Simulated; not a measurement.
# Quasiparticle gap of CdTe (F-43m), part 2 of 3

Wanted: the gap of CdTe (F-43m) with a many-body correction, and the time that it takes.

HSE06, then G0W0 on it, plane waves, PAW. Known limits of the many-body steps: finite bands, screening cutoff and k mesh; no spin-orbit coupling in G0W0; d shells not analysed.

So far. Step 2 (The starting point: HSE06): Over mesh and listed points the gap is 1.650 eV, direct, at k = Γ.

In doubt: masses and optical values from hybrid runs of this build are listed as unsure, which bears on the screening that GW takes from such a start.

## 3. The quasiparticle correction

G0W0 replaces the xc potential by a self-energy built once from the orbitals of the start. Levels are corrected in the window of bands that the input names, at points of the mesh.

This step: G0W0 on HSE06, plane waves, PAW.

The input, input.yaml:

```yaml
crystal:
  lattice:
    - [0.0, 3.24, 3.24]
    - [3.24, 0.0, 3.24]
    - [3.24, 3.24, 0.0]
  atoms:
    - { symbol: Cd, position: [0.0, 0.0, 0.0] }
    - { symbol: Te, position: [0.25, 0.25, 0.25] }
kpoints:
  mp_grid: { grid: [6, 6, 6] }
hamiltonian:
  xc: hse06
  pseudopotentials: { kind: paw, source: dft }
scf:
  occupations: { method: fixed }
gw:
  n_empty_bands: 610
  ecut_chi: 250
  qp_bands: [v2, c2]
  qp_kpoints: band_edges
  screening: { model: contour_deformation }
```

Started as:

```
dft run input.yaml --threads 3 --pin off --max-ram 92160MiB --backend cuda --events-out ev --progress --plain --runs-dir out --devices 1 --max-vram 13GiB
```

Numbers of over 12 decimals in the logs are rounded to 6 here.

Output:

```text
GPUs: using 1 of 1 available (devices: 1).
[...]
GPU FFT provider: cuFFT
GPU libraries: cuBLAS 13.8.2, cuFFT 12.4.0, cuSOLVER 12.3.4
Crystal: 2 atoms, lattice volume = 68.024 Å³
Basis set: ecut = 640 eV, 2445 PW (Γ)
Bands: 22, of which v1, the nominal top of the filled ones, is band 18 counted from 1 (17 counted from 0)
Symmetry: 24 space group operations
[...]
k-points: 16 of 216 (time reversal used)
[...]
GPU buffer pool allocated for 64000 grid points (all kernels)
[...]
SCF iter   5: F=-15239.177226 eV  HF=-15239.177226 eV  |F-HF|=2.82e-7  |Δ(HF+E_count)|=   1.35e-5  Δρ=6.92e-5  dr2=2.53e-6  ethr=2.95e-7  ⟨swp⟩=3.2  Hψ=1048  notcnv=0
SCF 1 stopped early in 5 iterations: F = -15239.177226 eV  dr2 = 2.53e-6
[...]
GPU FFT provider: cuFFT
GPU libraries: cuBLAS 13.8.2, cuFFT 12.4.0, cuSOLVER 12.3.4
[...]
GPU buffer pool allocated for 64000 grid points (all kernels)
[...]
Frozen-core exchange: fock
SCF iter   1: F=—  HF=-15247.404476 eV  |F-HF|=—  |Δ(HF+E_count)|=         —  Δρ=6.39e-3  dr2=1.95e-2  ethr=7.03e-8  ⟨swp⟩=8.5  Hψ=2237  notcnv=0
[...]
SCF iter   6: F=-15247.406312 eV  HF=-15247.406312 eV  |F-HF|=2.49e-8  |Δ(HF+E_count)|=   2.76e-6  Δρ=1.79e-5  dr2=1.30e-6  ethr=2.47e-8  ⟨swp⟩=3.0  Hψ=889  notcnv=0
SCF 2 stopped early in 6 iterations: F = -15247.406312 eV  dr2 = 1.30e-6
[...]
hybrid outer 1: dexx = +8.977e-3 eV, tail = 1.34e-5 eV
GPU FFT provider: cuFFT
GPU libraries: cuBLAS 13.8.2, cuFFT 12.4.0, cuSOLVER 12.3.4
GPU buffer pool allocated for 64000 grid points (all kernels)
[...]
Frozen-core exchange: fock
SCF iter   1: F=—  HF=-15247.406374 eV  |F-HF|=—  |Δ(HF+E_count)|=         —  Δρ=5.35e-5  dr2=1.39e-6  ethr=1.86e-7  ⟨swp⟩=3.3  Hψ=901  notcnv=0
[...]
SCF iter   2: F=-15247.406373 eV  HF=-15247.406373 eV  |F-HF|=2.37e-8  |Δ(HF+E_count)|=   4.53e-7  Δρ=2.12e-5  dr2=7.28e-8  ethr=1.37e-10  ⟨swp⟩=3.1  Hψ=1781  notcnv=0
SCF 3 converged in 2 iterations: F = -15247.406373 eV  dr2 = 7.28e-8
[...]
NSCF: frozen V_eff on 16 k-points
Exchange-term sweep: 0 of 16 (spin, k) points
Exchange-term sweep: 1 of 16 (spin, k) points
Exchange-term sweep: 2 of 16 (spin, k) points
Exchange-term sweep: 3 of 16 (spin, k) points
Exchange-term sweep: 4 of 16 (spin, k) points
Exchange-term sweep: 5 of 16 (spin, k) points
Exchange-term sweep: 6 of 16 (spin, k) points
Exchange-term sweep: 7 of 16 (spin, k) points
Exchange-term sweep: 8 of 16 (spin, k) points
Exchange-term sweep: 9 of 16 (spin, k) points
Exchange-term sweep: 10 of 16 (spin, k) points
Exchange-term sweep: 11 of 16 (spin, k) points
Exchange-term sweep: 12 of 16 (spin, k) points
Exchange-term sweep: 13 of 16 (spin, k) points
Exchange-term sweep: 14 of 16 (spin, k) points
Exchange-term sweep: 15 of 16 (spin, k) points
Exchange-term sweep: 16 of 16 (spin, k) points
G₀W₀ screening: q 1/16
[... further progress lines ...]
[...]
Free energy (F): -15247.406373 eV
Frozen-core exchange: fock
[...]
Internal energy: -15247.406373 eV  (E = F + TS)
E sigma→0 (E₀):  -15247.406373 eV
Fermi energy:    7.288536 eV
[...]
--- Band table (eV; the first three rows and the last of 16) ---
  k-point 0: bands = [... 14 lower, -2.0746, 7.2885, 7.2885, 7.2885, 8.9206, 12.7542]
  k-point 1: bands = [... 14 lower, -2.0758, 5.5388, 7.0471, 7.0471, 9.9742, 12.8560]
  k-point 2: bands = [... 14 lower, -1.9011, 3.4785, 6.6376, 6.6376, 10.0553, 13.3983]
  k-point 15: bands = [... 14 lower, -1.3670, 2.7992, 4.9028, 5.0292, 11.8077, 11.8933]
  guard bands above this table: 2 of the run's 22 bands. The solve was not asked for them (output.publish_guard_bands: true or output.eigenvalues: true publishes all)
--- G₀W₀: contour deformation, 7 samples at zero and on the imaginary axis and 3 off it, 216 q-points, 610 empty bands' worth ---
  eigenvalues of the whole cell's RPA ε∞ on this k-mesh (on a slab, of 1 + 4πα/V) = 6.6494, 6.6494, 6.6494; static W/v taken at q = 0 is 0.150390
  bands read: the sum over 628 bands ends inside a degenerate multiplet in 3 slots, whose members it reads at an even weight; the widest, k=0: bands 627 to 629 (counted from 1) at 2/3 each
  gw.qp_kpoints: band_edges: 9 of 16 stored k-points solved, in 1 pass; an edge of the gap read off the rows below is read off those points alone
    valence top: of the k-points left out ik 7 came nearest to being solved in a further pass, in band 18 (counted from 1, as in the quasiparticle table): it holds the edge there only if its correction is more favourable than any solved in that band by at least 0.854 eV; those differ by 0.014 eV
    conduction bottom: of the k-points left out ik 10 came nearest to being solved in a further pass, in band 19 (counted from 1, as in the quasiparticle table): it holds the edge there only if its correction is more favourable than any solved in that band by at least 1.939 eV; those differ by 0.067 eV
    ik  band        ε_KS         Σx   Σc(E_QP)       V_xc       Z   E_QP_lin       E_QP  E_QP is
     0    17      7.2885   -17.5900     0.9375   -16.1449  0.7899     6.7770     6.7809  root
     0    18      7.2885   -17.5900     0.9375   -16.1449  0.7899     6.7770     6.7809  root
     0    19      8.9206    -9.0910    -3.7326   -12.6358  0.8130     8.7333     8.7329  root
     0    20     12.7542    -6.5052    -3.9588   -10.3627  0.7951    12.6531    12.6529  root
     1    17      7.0471   -17.2852     0.9966   -15.7767  0.7883     6.5310     6.5351  root
     1    18      7.0471   -17.2852     0.9966   -15.7767  0.7883     6.5310     6.5351  root
     1    19      9.9742    -9.0910    -3.7541   -12.6833  0.8063     9.8128     9.8124  root
     1    20     12.8560    -6.7933    -4.0115   -10.6351  0.7925    12.6869    12.6864  root
     2    17      6.6376   -16.8706     1.1140   -15.2382  0.7849     6.1146     6.1192  root
     2    18      6.6376   -16.8706     1.1140   -15.2382  0.7849     6.1146     6.1192  root
     2    19     10.0553    -8.1762    -3.7820   -11.8215  0.8079     9.9188     9.9185  root
     2    20     13.3983    -6.4289    -4.0653   -10.3733  0.7885    13.2777    13.2774  root
     3    17      6.4583   -16.7081     1.1664   -15.0212  0.7832     5.9331     5.9379  root
     3    18      6.4583   -16.7081     1.1664   -15.0212  0.7832     5.9331     5.9379  root
     3    19      9.9331    -8.1404    -3.7420   -11.7501  0.8089     9.8010     9.8007  root
     3    20     13.3418    -6.2967    -4.0022   -10.1763  0.7909    13.2195    13.2191  root
     4    17      6.6477   -16.7947     1.0974   -15.1822  0.7852     6.1281     6.1326  root
     4    18      6.6477   -16.7947     1.0974   -15.1822  0.7852     6.1281     6.1326  root
     4    19     10.6242    -9.7632    -3.8519   -13.4587  0.7997    10.4681    10.4678  root
     4    20     11.7874    -5.9735    -3.7590    -9.5800  0.8054    11.6352    11.6348  root
     6    17      5.5540   -15.9479     1.3583   -14.0769  0.7747     5.0359     5.0412  root
     6    18      6.1157   -16.3472     1.2607   -14.5653  0.7800     5.5895     5.5945  root
     6    19     10.9084    -8.3112    -3.8612   -12.0444  0.8021    10.7806    10.7803  root
     6    20     12.8167    -6.1567    -3.9597    -9.9421  0.7941    12.6429    12.6423  root
     8    17      5.9704   -16.0531     1.2573   -14.2796  0.7792     5.4491     5.4541  root
     8    18      6.9160   -17.1739     1.0342   -15.6242  0.7872     6.3962     6.4006  root
     8    19     10.8499    -9.0188    -4.0016   -12.8894  0.7990    10.7192    10.7189  root
     8    20     12.8076    -6.7291    -3.9297   -10.4773  0.7949    12.6266    12.6260  root
     9    17      5.6841   -15.9407     1.3908   -14.0305  0.7749     5.1593     5.1647  root
     9    18      5.6841   -15.9407     1.3908   -14.0305  0.7749     5.1593     5.1647  root
     9    19     10.7728    -6.6079    -3.5976   -10.0613  0.8094    10.6288    10.6285  root
     9    20     11.2343    -7.1429    -3.7942   -10.7681  0.8035    11.0657    11.0653  root
    12    17      5.2863   -15.6026     1.5105   -13.5750  0.7699     4.7633     4.7692  root
    12    18      5.2863   -15.6026     1.5105   -13.5750  0.7699     4.7633     4.7692  root
    12    19     10.5661    -5.7002    -3.4413    -8.9469  0.8148    10.3720    10.3715  root
    12    20     10.7413    -7.6922    -3.6827   -11.2567  0.8053    10.6232    10.6230  root
```

Elapsed: 2.1 min, on 1 × NVIDIA H100 80GB HBM3 (shared by 6 runs) with 3 threads of AMD EPYC 7R13 (Zen 3), shared host; peak memory 3.4 GiB.

This step gave:

- bands summed: 628
- RPA ε∞ on this mesh (eigenvalues): 6.649, 6.649, 6.649
- plane waves in the screening matrix: 609
- q-points in the mesh: 216
- G0W0 gap over the corrected points: 1.952 eV
- k of the valence top: 0, 0, 0
- k of the conduction bottom: 0, 0, 0
- starting gap on the mesh: 1.632 eV
- Z at the valence top: 0.7899
- Z at the conduction bottom: 0.8130
- least direct G0W0 gap over the corrected points: 1.952 eV

Over 9 of 16 irreducible mesh points the G0W0 gap is 1.952 eV, direct, at k = Γ. The HSE06 gap of this run on the mesh is 1.632 eV. The two states that bound the G0W0 gap lie that far apart at the start, so the correction of the gap is 1.952 − 1.632 = +0.320 eV. The start of this run differs from the step before in mesh (4×4×4 and 6×6×6), files (soft_1 PAW and hard PAW) and plane-wave cutoff (420 eV and 640 eV).

Labels follow the order of the start: v1 is the top filled band, c1 the lowest empty one; levels that stay degenerate share a row, the window can cut a multiplet, doubted levels are not marked in this list, bands outside the window were not corrected, and the list may be a part of the corrected levels. The levels before and after the correction (eV, zero at the valence-band top of each column):

|  | conduction bottom | valence top |
| --- | --- | --- |
| HSE06 | 1.63 | 0.00 |
| G0W0 | 1.95 | 0.00 |

|  | level | occupation | energy (eV) |
| --- | --- | --- | --- |
| HSE06 | Γ v2-v1 | 2 | 0.000 |
| HSE06 | Γ c1 | 0 | 1.632 |
| HSE06 | Γ c2 | 0 | 5.466 |
| G0W0 | Γ v2-v1 | 2 | 0.000 |
| G0W0 | Γ c1 | 0 | 1.952 |
| G0W0 | Γ c2 | 0 | 5.872 |

The parts of the quasiparticle energy for the two states that bound the G0W0 gap, in eV on the run's own scale (QP = start + Σx + Σc − Vxc, with Σc at the quasiparticle energy):

| edge | k | band | start | Σx | Σc | Vxc | Z | QP |
| --- | --- | --- | --- | --- | --- | --- | --- | --- |
| valence top | Γ | 17 | 7.288 | −17.590 | 0.938 | −16.145 | 0.790 | 6.781 |
| conduction bottom | Γ | 19 | 8.921 | −9.091 | −3.733 | −12.636 | 0.813 | 8.733 |

For a hybrid start, Vxc holds its share of exact exchange.

(Part 2 of 3 ends here.)

[Paths, hosts, dates, memory and timing lines, banners, echoed tables and standing remarks are left out of the program output.]

[Logs are printed without paths, hosts, clocks, repeated set-up lines and the standing remarks that a program may print on its own settings, such as how far it seeks lower states.]

[Runs of the session that timed out or met a known fault of the program may be left out.]

[Cells called generated may have been cut or substituted from an entry of the Crystallography Open Database or the Materials Project.]

[Hosts, paths, dates, database ids (printed as entryN), source tags and the programs' standing remarks are cut or masked in the printed files.]

[Where an RPA ε∞ is given, it is that of the G0W0 mesh and is not shown converged in it. Names of k-points follow the symmetry that the program found, which can be lower than the space group named. Band edges on a path are those of the sampled points; other points can move an edge, and change direct to indirect where valleys lie close.]

[Hybrid gaps are those of their k-mesh and are not shown converged in it.]
